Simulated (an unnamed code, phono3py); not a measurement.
Entries from a set of simulations; values are calculated unless marked as measured.

**NaCl (Fm-3m): thermal conductivity with phono3py**

It takes space group Fm-3m (No. 225, cubic). The conventional cell has a = 5.464 Å, b = 5.464 Å, c = 5.464 Å, α = 90.00°, β = 90.00°, γ = 90.00°. Na has 6 Cl at 2.73 Å nearest. Cl has 6 Na at 2.73 Å nearest. Farther neighbours and most contacts between anions are not listed.

```
Na Cl
1.0
     0.00000    2.73220    2.73220
     2.73220    0.00000    2.73220
     2.73220    2.73220    0.00000
Na Cl
1 1
Direct
  0.00000 0.00000 0.00000
  0.50000 0.50000 0.50000
```

```yaml
method: DFT LDA, scalar-relativistic, plane waves, PAW; phono3py on the unnamed code's force constants (and 1 further level or step)
program: phono3py 4.10.0 and the unnamed code
settings_of_one_run: third order supercell 3×3×3, 6×6×6 supercell, pair cutoff 4.882 Å, dipole term on, q-mesh of the transport sums 19×19×19, isotopes natural, solver RTA, delta function tetrahedron
cost: 19 runs, 17 min in all on 8 threads of Arm Neoverse N1, shared host (the runs of this entry)
notes: The database entry behind the starting cell differs from later determinations by our own check (an axis about 0.4 % short against later determinations). The last step of the mesh series (17 to 23) moves κ at 300 K by +0.1 %, while the coarsest mesh gives 110 % of the densest value. A measured thermal conductivity near room temperature is 7.1 W/m/K (arXiv:1611.05714); the calculated 11 W/m/K differs by +55 %. The relaxed cell is 8 % smaller in volume than the database cell, which stiffens most phonons and usually raises κ; no run here tested that. Four-phonon, defect and boundary scattering, which are left out, would lower the calculated value; thermal expansion is left out too.
kappa_at_300_k_rta_natural_isotopes_mesh_19x19x19: 9.16 W/m/K
kappa_at_300_k_rta_pure_mesh_19x19x19: 9.56 W/m/K
kappa_at_300_k_lbte_mesh_19x19x19: 11 W/m/K
kappa_at_300_k_with_coherences_mesh_19x19x19: 9.29 W/m/K
kappa_at_300_k_no_dipole_term_mesh_19x19x19: 9.22 W/m/K
```

On these constants κ of NaCl at 300 K is 9.16 W/(m K) in the base run, by relaxation time; smearing and coherences move that between 8.85 and 9.29. The full solution gives 11 W/(m K) (phono3py, mesh 19×19×19). On the same constants and mesh the unnamed code's figure, which includes its coherence part, and phono3py's, which doesn't, differ by up to 5.6 %; with phono3py's own coherence part added, which is defined differently, the largest difference is 0.15 %.

[Logs are printed without paths, hosts, clocks, repeated set-up lines and the standing remarks that a program may print on its own settings, such as how far it seeks lower states.]

[Hosts, paths, dates, database ids (printed as entryN), source tags and the programs' standing remarks are cut or masked in the printed files.]

[A step with changed settings may run another functional than the one named; its input shows which.]
